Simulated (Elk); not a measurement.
# SrMn2As2: which magnetic order is lowest

Does SrMn2As2 prefer parallel or opposed moments, or none?

Method: PBE; all-electron APW+lo, Dirac cores, scalar-relativistic bands, in Elk 11.2.3 (patched build).

**Measured values to reproduce.**

For SrMn2As2, trigonal CaAl2Si2-type (companion study), “Antiferromagnetism in trigonal SrMn2As2 and CaMn2As2 single crystals” (2016, arxiv:1605.02052) quotes earlier work: moment (ordered moment per Mn, collinear AFM in ab plane) 3.6 μB [quoted from a companion neutron diffraction study].

### 1. The starting structure

It takes space group P-3m1 (No. 164, trigonal). The conventional cell has a = 4.076 Å, b = 4.076 Å, c = 7.351 Å, α = 90.00°, β = 90.00°, γ = 120.00°. Nearest to Sr lie 6 As at 3.14 Å. Nearest to Mn lie 4 As at 2.43 to 2.48 Å. Nearest to As lie 4 Mn at 2.43 to 2.48 Å and 3 Sr at 3.14 Å. Farther neighbours are not listed.

The cell comes from a database of computed structures and need not be the stable phase.

### 2. Order 1, typed as ferro ++

Parallel moments need no larger cell; this start tests for a ferromagnetic state only.

Moments are seeded by fields in the spheres (the last three columns under atoms), set against the wanted direction and reduced each loop.

The input, elk.in:

```
tasks
  0
  33
  73

xctype
  20

reducebf
  0.5

epsengy
  1e-05

maxscl
  100

rgkmax
  7.0

nempty
  12

swidth
  0.003

lmaxi
  3

spinpol
  .true.

sppath
  './'

avec
  7.70310947659 0.00000000000 0.00000000000
  -3.85155473839 6.67108849487 0.00000000000
  0.00000000000 0.00000000000 13.89225924422

atoms
  3
  'Sr.in'
  1
  0.0000000000 0.0000000000 0.0000000000   0.000000 0.000000 0.000000
  'Mn.in'
  2
  0.6666666700 0.3333333300 0.3876830000   0.000000 0.000000 -0.175000
  0.3333333300 0.6666666700 0.6123170000   0.000000 0.000000 -0.175000
  'As.in'
  2
  0.6666666700 0.3333333300 0.7179570000   0.000000 0.000000 0.000000
  0.3333333300 0.6666666700 0.2820430000   0.000000 0.000000 0.000000

ngridk
  8 8 4

plot3d
  0 0 0
  1 0 0
  0 1 0
  0 0 1
  21 21 37
```

The run is started by

```sh
> OMP_NUM_THREADS=2 elk
```

Numbers of over 12 decimals in the logs are rounded to 6 here.

Output:

```text
Warning(gndstate): core states of species 3 leak from the muffin-tin :   0.3189521315E-03

--- INFO.OUT ---
┌─────────────────────────┐
│ Elk code version 11.2.3 │
└─────────────────────────┘

All units are atomic (Hartree, Bohr, etc.)

┌─────────────────────────────────────────────────┐
│ Ground-state run starting from atomic densities │
└─────────────────────────────────────────────────┘

Lattice vectors :
   7.703109477       0.000000000       0.000000000
  -3.851554738       6.671088495       0.000000000
   0.000000000       0.000000000       13.89225924

Reciprocal lattice vectors :
  0.8156687019      0.4709265446      -0.000000000
   0.000000000      0.9418530892       0.000000000
   0.000000000      -0.000000000      0.4522795894

Unit cell volume      :    713.8971546
Brillouin zone volume :   0.3474593110

Muffin-tin inner radius fraction :   0.1000000000E-01

Nuclei treated as point charges

Species : 1 (Sr)
 parameters loaded from : Sr.in
 name : strontium
 nuclear charge    :   -38.00000000
 electronic charge :    38.00000000
 atomic mass :    159721.4892
 muffin-tin radius :    2.600000000
 number of radial points in muffin-tin :   1193
 inner part over the whole radius :   0.9909106339E-02
 number on inner part of muffin-tin    :    847
 approximate nuclear radius :   0.8067967193E-04
 number of mesh points to nuclear radius :    415
 atomic positions (lattice), magnetic fields (Cartesian) :
  1 :   0.00000000  0.00000000  0.00000000    0.00000000  0.00000000  0.00000000

Species : 2 (Mn)
 parameters loaded from : Mn.in
 name : manganese
 nuclear charge    :   -25.00000000
 electronic charge :    25.00000000
 atomic mass :    100145.9370
 muffin-tin radius :    2.269126015
 number of radial points in muffin-tin :    993
 inner part over the whole radius :   0.9962542016E-02
 number on inner part of muffin-tin    :    699
 approximate nuclear radius :   0.7074591925E-04
 number of mesh points to nuclear radius :    331
 atomic positions (lattice), magnetic fields (Cartesian) :
  1 :  -0.33333333  0.33333333  0.38768300    0.00000000  0.00000000 -0.17500000
  2 :   0.33333333 -0.33333333 -0.38768300    0.00000000  0.00000000 -0.17500000

Species : 3 (As)
 parameters loaded from : As.in
 name : arsenic
 nuclear charge    :   -33.00000000
 electronic charge :    33.00000000
 atomic mass :    136573.7220
 muffin-tin radius :    2.269126015
 number of radial points in muffin-tin :    993
 inner part over the whole radius :   0.9868265398E-02
 number on inner part of muffin-tin    :    701
 approximate nuclear radius :   0.7712558785E-04
 number of mesh points to nuclear radius :    342
 atomic positions (lattice), magnetic fields (Cartesian) :
  1 :  -0.33333333  0.33333333 -0.28204300    0.00000000  0.00000000  0.00000000
  2 :   0.33333333 -0.33333333  0.28204300    0.00000000  0.00000000  0.00000000

Total number of atoms per unit cell :    5
Total muffin-tin volume :    269.3823970
 ratio of muffin-tin to unit cell volume :   0.3773406229

Spin treatment :
 spin-polarised
 global magnetic field (Cartesian) :    0.000000000       0.000000000       0.000000000
 collinear magnetisation in z-direction

Number of Bravais lattice symmetries :   24
Number of crystal symmetries         :   12
Crystal has inversion symmetry
Real symmetric eigensolver will be used

k-point grid :      8     8     4
k-point offset :    0.000000000       0.000000000       0.000000000
k-point set is reduced with full crystal symmetry group
Total number of k-points :       35

Muffin-tin radius times maximum |G+k| :    7.000000000
 using average radius
Maximum |G+k| for APW functions       :    2.997472516
Maximum (1/2)|G+k|²                   :    4.492420742
Maximum |G| for potential and density :    12.00000000
Constant for pseudocharge density :    8
 order of it for each species :   15  15  15
 order of it for pair densities of each species (exact exchange by exxq0 0: 15) :   12   9   9
Radial integration step length :    1

G-vector grid sizes :     30    30    54
Number of G-vectors :    20879

Maximum angular momentum used for
 APW functions            :    8
 outer part of muffin-tin :    6
 inner part of muffin-tin :    3

Total nuclear charge    :   -154.0000000
Total core charge       :    84.00000000
Total valence charge    :    70.00000000
Total excess charge     :    0.000000000
Total electronic charge :    154.0000000

Effective Wigner radius, rₛ :    1.034368867

Number of empty states         :     60
Total number of valence states :    192
Total number of core states    :     84

Third-order local-orbitals added for an l without core states : T
Total number of local-orbitals :     94

Exchange-correlation functional :     20     0     0
 Perdew-Burke-Ernzerhof, Phys. Rev. Lett. 77, 3865 (1996)
 gradient requirement :    1
 generalised gradient approximation (GGA)

Smearing type :    3
 Fermi-Dirac
Smearing width :   0.3000000000E-02
Effective electronic temperature (K) :    947.3250744

Mixing type :    3
 Broyden mixing, J. Phys. A: Math. Gen. 17, L317 (1984)

Kohn-Sham potential initialised from atomic data

┌──────────────────────────────┐
│ Self-consistent loop started │
└──────────────────────────────┘

┌─────────────────┐
│ Loop number : 1 │
└─────────────────┘

Energies :
 Fermi                       :     0.118986
 sum of occupied eigenvalues :     -5843.7054498183
 electron kinetic            :      10247.516335910
 core electron kinetic       :      9597.5304796771
 Coulomb                     :     -19889.937754122
 Coulomb potential           :     -15577.444179661
 nuclear-nuclear             :     -1271.2165899004
 electron-nuclear            :     -21689.570171372
 Hartree                     :      3070.8490071504
 Madelung                    :     -12101.215664291
 xc potential                :     -513.54073249120
 xc effective B-field        :    -0.242670
 external B-field            :      0.000000
 exchange                    :     -370.68749862466
 correlation                 :     -7.411680
 electron entropic           :    -0.29759447190126E-02
 total energy                :     -10020.523572485
 (external B-field energy excluded from total)

Density of states at Fermi energy :    96.75793656
 (states/Hartree/unit cell)

Estimated indirect band gap :   0.3561536938E-03
 from k-point 32 to k-point 3
Estimated direct band gap   :   0.4715730253E-02
 at k-point 35

Charges :
 core                        :    84.00000000
 valence                     :    70.00000000
 interstitial                :    8.032777571
 muffin-tins (core leakage)
  species : 1 (Sr)
   atom 1                    :    35.90004085     (  0.2878076457E-04)
  species : 2 (Mn)
[...]
atom 2                    :    2.494598674
  species : 3 (As)
   atom 1                    :  -0.9020406170E-01
   atom 2                    :  -0.9020406170E-01
 total in muffin-tins        :    4.805468602
 total moment                :    4.966956054

┌─────────────────┐
│ Loop number : 2 │
└─────────────────┘

Energies :
 Fermi                       :     0.121291
 sum of occupied eigenvalues :     -5843.5003570608
 electron kinetic            :      10249.401357804
 core electron kinetic       :      9597.8177954531
 Coulomb                     :     -19889.657614426
 Coulomb potential           :     -15577.905600575
 nuclear-nuclear             :     -1271.2165899004
 electron-nuclear            :     -21688.537701756
 Hartree                     :      3070.0966772303
 Madelung                    :     -12100.704814139
 xc potential                :     -514.76396157650
 xc effective B-field        :    -0.244035
 external B-field            :      0.000000
 exchange                    :     -370.64666058269
 correlation                 :     -7.411290
 electron entropic           :    -0.30342569019365E-02
 total energy                :     -10018.317241311
 (external B-field energy excluded from total)

Density of states at Fermi energy :    98.96798181
 (states/Hartree/unit cell)

Estimated indirect band gap :   0.5430903485E-03
 from k-point 3 to k-point 10
Estimated direct band gap   :   0.4523717833E-02
 at k-point 35

Charges :
 core                        :    84.00000000
 valence                     :    70.00000000
 interstitial                :    8.065122424
 muffin-tins (core leakage)
  species : 1 (Sr)
   atom 1                    :    35.90736889     (  0.2877120816E-04)
  species : 2 (Mn)
   atom 1                    :    23.83112397     ( -0.2214486639E-06)
   atom 2                    :    23.83112397     ( -0.2214486639E-06)
  species : 3 (As)
   atom 1                    :    31.18263037     (  0.3255394446E-03)
   atom 2                    :    31.18263037     (  0.3255394446E-03)
 total in muffin-tins        :    145.9348776
 total calculated charge     :    153.9988754
 total charge                :    154.0000000
 error                       :   0.1124593593E-02

Moments :
 interstitial                :   0.1686381489
 muffin-tins
  species : 1 (Sr)
   atom 1                    :  -0.3016534302E-02
  species : 2 (Mn)
   atom 1                    :    2.501204065
   atom 2                    :    2.501204065
  species : 3 (As)
   atom 1                    :  -0.8907454852E-01
   atom 2                    :  -0.8907454852E-01
 total in muffin-tins        :    4.821242499
 total moment                :    4.989880648

RMS change in Kohn-Sham potential (target) :    4.045358447     (  0.1000000000E-05)
Absolute change in total energy (target)   :    2.206331174     (  0.1000000000E-04)

[... loops 3 to 24 left out ...]

┌──────────────────┐
│ Loop number : 25 │
└──────────────────┘

Energies :
 Fermi                       :     0.240142
 sum of occupied eigenvalues :     -5828.0438654027
 electron kinetic            :      10245.432416484
 core electron kinetic       :      9596.8249281194
 Coulomb                     :     -19887.114428901
 Coulomb potential           :     -15582.237153306
 nuclear-nuclear             :     -1271.2165899004
 electron-nuclear            :     -21678.915114433
 Hartree                     :      3063.0172754329
 Madelung                    :     -12095.995852247
 xc potential                :     -490.92960077347
 xc effective B-field        :    -0.309528
 external B-field            :      0.000000
 exchange                    :     -370.32106620767
 correlation                 :     -7.405776
 electron entropic           :    -0.37067450963689E-02
 total energy                :     -10019.412561616
 (external B-field energy excluded from total)

Density of states at Fermi energy :    126.0208188
 (states/Hartree/unit cell)

Estimated indirect band gap :   0.6890769180E-03
 from k-point 29 to k-point 12
Estimated direct band gap   :   0.3183147552E-02
 at k-point 9

Charges :
 core                        :    84.00000000
 valence                     :    70.00000000
 interstitial                :    8.435841762
 muffin-tins (core leakage)
  species : 1 (Sr)
   atom 1                    :    36.01806033     (  0.2845825534E-04)
  species : 2 (Mn)
   atom 1                    :    23.52280211     ( -0.2214487775E-06)
   atom 2                    :    23.52280211     ( -0.2214487775E-06)
  species : 3 (As)
   atom 1                    :    31.25024684     (  0.3189521402E-03)
   atom 2                    :    31.25024684     (  0.3189521402E-03)
 total in muffin-tins        :    145.5641582
 total calculated charge     :    153.9989092
 total charge                :    154.0000000
 error                       :   0.1090810352E-02

Moments :
 interstitial                :   0.3818850588
 muffin-tins
  species : 1 (Sr)
   atom 1                    :   0.6634725028E-02
  species : 2 (Mn)
   atom 1                    :    2.798983344
   atom 2                    :    2.798983344
  species : 3 (As)
   atom 1                    :  -0.1103301783
   atom 2                    :  -0.1103301783
 total in muffin-tins        :    5.383941057
 total moment                :    5.765826116

RMS change in Kohn-Sham potential (target) :   0.3616422774E-07 (  0.1000000000E-05)
Absolute change in total energy (target)   :   0.4700859790E-05 (  0.1000000000E-04)

Convergence targets achieved

┌──────────────────┐
│ Loop number : 26 │
└──────────────────┘

Energies :
 Fermi                       :     0.240142
 sum of occupied eigenvalues :     -5828.0438686093
 electron kinetic            :      10245.432413439
 core electron kinetic       :      9596.8249269516
 Coulomb                     :     -19887.114427823
 Coulomb potential           :     -15582.237153913
 nuclear-nuclear             :     -1271.2165899004
 electron-nuclear            :     -21678.915111763
 Hartree                     :      3063.0172738397
 Madelung                    :     -12095.995850867
 xc potential                :     -490.92960117908
 xc effective B-field        :    -0.309527
 external B-field            :      0.000000
 exchange                    :     -370.32106559233
 correlation                 :     -7.405776
 electron entropic           :    -0.37067360843026E-02
 total energy                :     -10019.412563017
 (external B-field energy excluded from total)

Density of states at Fermi energy :    126.0204373
 (states/Hartree/unit cell)

Estimated indirect band gap :   0.6891969372E-03
 from k-point 29 to k-point 12
Estimated direct band gap   :   0.3183144171E-02
 at k-point 9

Charges :
 core                        :    84.00000000
 valence                     :    70.00000000
 interstitial                :    8.435841827
 muffin-tins (core leakage)
  species : 1 (Sr)
   atom 1                    :    36.01806030     (  0.2845825102E-04)
  species : 2 (Mn)
   atom 1                    :    23.52280219     ( -0.2214486585E-06)
   atom 2                    :    23.52280219     ( -0.2214486585E-06)
  species : 3 (As)
   atom 1                    :    31.25024674     (  0.3189521315E-03)
   atom 2                    :    31.25024674     (  0.3189521315E-03)
 total in muffin-tins        :    145.5641582
 total calculated charge     :    153.9989092
 total charge                :    154.0000000
 error                       :   0.1090810315E-02

Moments :
 interstitial                :   0.3818842396
 muffin-tins
  species : 1 (Sr)
   atom 1                    :   0.6634644481E-02
  species : 2 (Mn)
   atom 1                    :    2.798979030
   atom 2                    :    2.798979030
  species : 3 (As)
   atom 1                    :  -0.1103300749
   atom 2                    :  -0.1103300749
 total in muffin-tins        :    5.383932554
 total moment                :    5.765816794

┌──────────────────────────────┐
│ Self-consistent loop stopped │
└──────────────────────────────┘

Warning : core states of species 3 leak from the muffin-tin :   0.3189521315E-03

Wrote STATE.OUT
```

It took 12 min on 2 threads of Arm Neoverse V2, shared host; peak memory 0.35 GiB; 23 min of CPU time.

Spin moment in the muffin-tin sphere by atom:

```
atom  spin moment in the muffin-tin sphere (μB)
 Sr1                                       0.01
 Mn2                                       2.80
 Mn3                                       2.80
 As4                                      -0.11
 As5                                      -0.11
```

This step gave:

| Quantity | Value |
| --- | --- |
| density of states at the Fermi level | 4.631 states/eV/cell |
| moment between the spheres | 0.3819 μB |
| magnetization | 5.766 μB |
| final state | ferromagnetic |

After 26 cycles the largest moment stands at 2.80 μB.

(Part 1 of 3 ends here.)

[Logs and program files are shortened in this print: banners, set-up blocks, solver, clock and traceback lines can be left out without a mark of their own.]

[Logs are printed without paths, hosts, clocks, repeated set-up lines and the standing remarks that a program may print on its own settings, such as how far it seeks lower states.]

[Hosts, paths, dates, database ids (printed as entryN), source tags and the programs' standing remarks are cut or masked in the printed files.]

[Where a cell is said to come from a database of computed structures, the database is the Materials Project.]
